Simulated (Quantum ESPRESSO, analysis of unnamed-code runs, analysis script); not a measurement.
# Calculated records

### O_i in Al2O3 (R-3c): levels and formation energies (Quantum ESPRESSO)

The cell holds 81 atoms: 32 Al and 49 O. Cell: a = 10.292 Å, b = 10.292 Å, c = 10.292 Å, α = 55.4°, β = 55.4°, γ = 55.4°. It derives from Al2O3 (space group R-3c). Nearest the centre at fractional (0.275, 0.255, 0.230): O81 at 1.14 Å, Al1 at 1.88 Å, O6 at 1.91 Å, O10 at 1.93 Å, Al4 at 2.13 Å, O9 at 2.14 Å, O5 at 2.16 Å, O7 at 2.22 Å. The cell carries charge +1.

| Item | Value |
| --- | --- |
| method | Quantum ESPRESSO plane-wave DFT, PBEsol, GBRV 1.5 PBEsol potentials; relaxation of all atoms of a defect supercell at fixed charge in a uniform background (and 2 further levels or steps) |
| program | Quantum ESPRESSO 7.5 and analysis script |
| settings of one run | k points one point (1/4, 1/4, 1/4), cutoff 544.228 eV, 199 bands, potential files Al: al_pbesol_v1.uspp.F.UPF, O: o_pbesol_v1.2.uspp.F.UPF, valence Al: 3.0, O: 6.0 e, potential kinds Al: us, O: us, pp set GBRV 1.5 PBEsol, ecut scale 0.9, twin task dl-ac0fdc8b6aa9f2d1, cell from relaxed with Quantum ESPRESSO at this level in an earlier run |
| cost | 4 runs, 27 min in all on 4 MPI ranks of Arm Neoverse V1, shared host (the runs of this entry) |
| notes | The cell carries charge +1 in a uniform background. The program’s warnings: the system is metallic, specify occupations. What this leaves open: one k-point off the zone centre stands for the whole zone; PBEsol makes the gap too small and tends to spread out bound carriers. |
| gap of the host | 5.99 eV |
| level (plus 1/0) | 0.35 eV above the valence top |
| level (0/minus 2) | 3.10 eV above the valence top |
| formation energy at charge plus 1, Fermi level at the valence top, the exchanged atoms from their elements | 3.18 eV |
| formation energy at charge 0, Fermi level at the valence top, the exchanged atoms from their elements | 3.53 eV |
| formation energy at charge minus 1, Fermi level at the valence top, the exchanged atoms from their elements | 6.91 eV |
| formation energy at charge minus 2, Fermi level at the valence top, the exchanged atoms from their elements | 9.73 eV |

With Quantum ESPRESSO, O_i has (+1/0) at 0.35 and (0/−2) at 3.10 eV above the valence top, in a gap of 5.99 eV (charges −2 to +1 were run). The largest correction, 0.454 eV at charge −2, is 0.908 eV from the point charge and -0.455 eV from the shift.

[Hosts, paths, dates, database ids (printed as entryN), source tags and the programs' standing remarks are cut or masked in the printed files.]
